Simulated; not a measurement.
# One crystal, many levels of theory: InSe (layers cut from the bulk crystal), part 2 of 2

Aim: the gap of InSe (layers cut from the bulk crystal) at several levels of theory on one structure, with the time that each takes.

Density functionals, hybrids and G0W0, plane waves, PAW. Known limits of the many-body steps: finite bands, screening cutoff and k mesh; no spin-orbit coupling in G0W0; d shells not analysed; screening cutoff under 40 eV in some runs.

So far. Step 3 (PBE+SOC on the 6×6×1 mesh): Over mesh and listed points the gap is 0.771 eV, from k = (0.100, 0.000, 0.000) to k = Γ. The least direct gap found is 0.814 eV, at k = Γ. On the 6×6×1 mesh alone the same run gives 0.814 eV, so that mesh misses an edge of PBE+SOC: 0.814 − 0.771 = +0.043 eV. PBE+SOC against PBE: 0.771 − 0.784 = −0.013 eV, with the same mesh, set of files (read in its fully relativistic form for the spin-orbit run) and cutoff, and both edges at the same k points.

**5. G0W0@PBE, 6×6×1 mesh, 1259 empty bands, screening to 70 eV**

G0W0 replaces the xc potential by a self-energy built once from the orbitals of the start. Levels are corrected in the window of bands that the input names, at points of the mesh.

This step: G0W0 on PBE, plane waves, PAW.

File input.yaml:

```yaml
crystal:
  lattice:
    - [4.0343717176, 0.0, 0.0]
    - [-2.0171858588, 3.4938683957, 0.0]
    - [0.0, 0.0, 67.2]
  atoms:
    - { symbol: Se, position: [0.3333333333, 0.6666666667, 0.3362946616] }
    - { symbol: In, position: [0.6666666667, 0.3333333333, 0.3554941913] }
    - { symbol: In, position: [0.6666666667, 0.3333333333, 0.3970705408] }
    - { symbol: Se, position: [0.3333333333, 0.6666666667, 0.4162101768] }
    - { symbol: Se, position: [0.6666666667, 0.3333333333, 0.4601272497] }
    - { symbol: In, position: [0.0, 0.0, 0.4792241869] }
    - { symbol: In, position: [0.0, 0.0, 0.5207758131] }
    - { symbol: Se, position: [0.6666666667, 0.3333333333, 0.5398727503] }
    - { symbol: Se, position: [0.3333333333, 0.6666666667, 0.5837898232] }
    - { symbol: In, position: [0.6666666667, 0.3333333333, 0.6029294592] }
    - { symbol: In, position: [0.6666666667, 0.3333333333, 0.6445058087] }
    - { symbol: Se, position: [0.3333333333, 0.6666666667, 0.6637053384] }
  periodic: [true, true, false]
kpoints:
  mp_grid: { grid: [6, 6, 1] }
hamiltonian:
  xc: pbe
scf:
  occupations: { method: fixed }
  convergence: { dr2_threshold: 1.0e-10 }
gw:
  n_empty_bands: 1259
  ecut_chi: 70.0
  qp_bands: [v4, c4]
  qp_kpoints: band_edges
  screening: { model: contour_deformation }
```

Started as:

```sh
$ dft run input.yaml --threads 3 --pin off --max-ram 92160MiB --backend cuda --events-out ev --progress --plain --runs-dir out --devices 1 --max-vram 13GiB
```

Numbers of over 12 decimals in the logs are rounded to 6 here.

The log of the run:

```text
GPUs: using 1 of 1 available (devices: 1).
[...]
GPU FFT provider: cuFFT
GPU libraries: cuBLAS 13.8.2, cuFFT 12.4.0, cuSOLVER 12.3.4
Crystal: 12 atoms, lattice volume = 947.222 Å³
Basis set: ecut = 420 eV, 18573 PW (Γ)
Bands: 105, of which v1, the nominal top of the filled ones, is band 87 counted from 1 (86 counted from 0)
Symmetry: 12 space group operations
[...]
k-points: 7 of 36 (time reversal used)
[...]
1    85     -6.2062   -15.6015     1.4545   -13.5963  0.7394    -6.7514    -6.7568  root ?
[...]
6    88     -3.5440    -7.2717    -3.2237   -10.6950  0.7733    -3.3435    -3.3444  root
     6    89     -3.4293    -6.9534    -3.2008   -10.3295  0.7690    -3.2531    -3.2539  root
     6    90     -3.4047    -7.1147    -3.2454   -10.5083  0.7760    -3.2561    -3.2566  root
     6    91     -2.9372   -10.0970    -3.6148   -14.2336  0.7591    -2.4060    -2.4154  root
[key lines of the parts left out:]
SCF converged after 14 iterations
Free energy (F): -66407.681229 eV
Fermi energy:    -5.538263 eV
```

Run time: 3.4 min. Hardware: 1 × NVIDIA H100 80GB HBM3 (shared by 6 runs) with 3 threads of AMD EPYC 7R13 (Zen 3), shared host; peak memory 6.7 GiB; 5.3 min of CPU time.

This step gave:

```
bands summed                                    : 1346
plane waves in the screening matrix             : 1261
G0W0 gap over the corrected points              : 1.359 eV
k of the valence top                            : 0, 0, 0
k of the conduction bottom                      : 0, 0, 0
starting gap on the mesh                        : 0.8419 eV
Z at the valence top                            : 0.7525
Z at the conduction bottom                      : 0.7758
least direct G0W0 gap over the corrected points : 1.359 eV
```

Over all 7 irreducible mesh points the G0W0 gap is 1.359 eV, direct, at k = Γ. The PBE gap of this run on the mesh is 0.842 eV. The two states that bound the G0W0 gap lie that far apart at the start, so the correction of the gap is 1.359 − 0.842 = +0.517 eV. The program marks 2 of the 56 corrected levels as in doubt (Σc rises), neither edge state among them.

**6. The ladder**

Each gap is the least one over the points named; times are wall times on shared hosts, not benchmarks. A G0W0 time includes the run's own self-consistent start. Runs with listed points see these and the mesh alone, so an edge that moves elsewhere is missed. Rows marked * are further runs, not shown as steps, whose inputs differ from the G0W0 step on the same start in the columns given; solver thresholds can differ too.

| level | mesh | files, cutoff | bands summed, screening | points | gap (eV) | valence top | conduction bottom | least direct gap (eV) | time |
| --- | --- | --- | --- | --- | --- | --- | --- | --- | --- |
| PBE | 6×6×1 | soft_2 PAW, 420 eV | - | mesh and path | 0.784 | (0.100, 0.000, 0.000) | Γ | 0.842 | 12 s |
| PBE+SOC | 6×6×1 | soft_2 PAW, 420 eV | - | mesh and listed points | 0.771 | (0.100, 0.000, 0.000) | Γ | 0.814 | 12 s |
| HSE06 | 6×6×1 | soft_2 PAW, 420 eV | - | mesh and listed points | 1.492 | (0.100, 0.000, 0.000) | Γ | 1.512 | 2.7 min |
| G0W0@PBE* | 6×6×1 | soft_2 PAW, 420 eV | 590, 38 eV | all 7 irreducible mesh points | 1.337 | Γ | Γ | 1.337 | 79 s |
| G0W0@PBE | 6×6×1 | soft_2 PAW, 420 eV | 1346, 70 eV | all 7 irreducible mesh points | 1.359 | Γ | Γ | 1.359 | 3.4 min |

**7. Results**

```
PBE, over mesh and path                                          : 0.784 eV
PBE+SOC, over mesh and listed points                             : 0.771 eV
HSE06, over mesh and listed points                               : 1.492 eV
G0W0@PBE (1346 bands, 6×6×1), over all 7 irreducible mesh points : 1.359 eV
known limits                                                     : finite bands, screening cutoff and k mesh; no spin-orbit coupling in G0W0; d shells not analysed; screening cutoff under 40 eV in some runs
```

In words: The rows run from 0.771 eV (PBE+SOC) to 1.492 eV (HSE06). They differ in bands and screening cutoff of G0W0 and the points over which the gap was sought as well as in level, so only pairs that share these are like for like. PBE+SOC against PBE: 0.771 − 0.784 = −0.013 eV, with the same mesh, set of files (read in its fully relativistic form for the spin-orbit run) and cutoff, and both edges at the same k points. The spin-orbit run sees mesh and listed points alone, so its gap is an upper bound: the coupling can move an edge off these points, the more so as this crystal has no centre of inversion, and the change over the zone, its sign included where it is small, is not known. HSE06 against PBE: 1.492 − 0.784 = +0.708 eV, with the same mesh, files and cutoff, and both edges at the same k points. G0W0@PBE (1346 bands, 6×6×1) moves the gap of its own start on the mesh by 1.359 − 0.842 = +0.517 eV, between the same two levels. Over mesh and path, PBE puts the valence top at k = (0.100, 0.000, 0.000), where no G0W0 correction was computed. The G0W0 gap over the whole zone is therefore not known from this run; at its settings it can only be equal to or under the 1.359 eV found, and no correction is carried over from another point. For the start itself the gap is 0.784 eV over mesh and path and 0.842 eV on the mesh of the G0W0 run. What spin-orbit coupling does to the G0W0 levels was not computed, so no sum with the G0W0 gap is formed. For G0W0@PBE: from 590 bands and 38 eV to 1346 bands and 70 eV the gap moves by 1.359 − 1.337 = +0.022 eV; bands and screening cutoff rise together, so their parts are not told apart. Two runs can't test a law of convergence, so the limit is not known. For G0W0@PBE (1346 bands, 6×6×1): the program marks 2 of the 56 corrected levels as in doubt (Σc rises), neither edge state among them. The G0W0 runs are scalar-relativistic. One-shot GW is known to converge slowly in bands for compounds with shallow d shells. The cell holds In; the filling of the d shell and its place against the gap were not analysed here. No pair of G0W0 runs that differ in the mesh alone is shown (6×6×1 is a supercell whose nearest images lie 24 Å apart), so the error from the mesh is not known here. G0W0 is shown with one set of atomic data (soft_2 PAW), so the error from the files is not known here. A screening cutoff under 40 eV is crude: G0W0@PBE with 590 bands at 38 eV.

[Paths, hosts, dates, memory and timing lines, banners, echoed tables and standing remarks are left out of the program output.]

[Logs are printed without paths, hosts, clocks, repeated set-up lines and the standing remarks that a program may print on its own settings, such as how far it seeks lower states.]

[Runs of the session that timed out or met a known fault of the program may be left out.]

[Cells called generated may have been cut or substituted from an entry of the Crystallography Open Database or the Materials Project.]

[Hosts, paths, dates, database ids (printed as entryN), source tags and the programs' standing remarks are cut or masked in the printed files.]
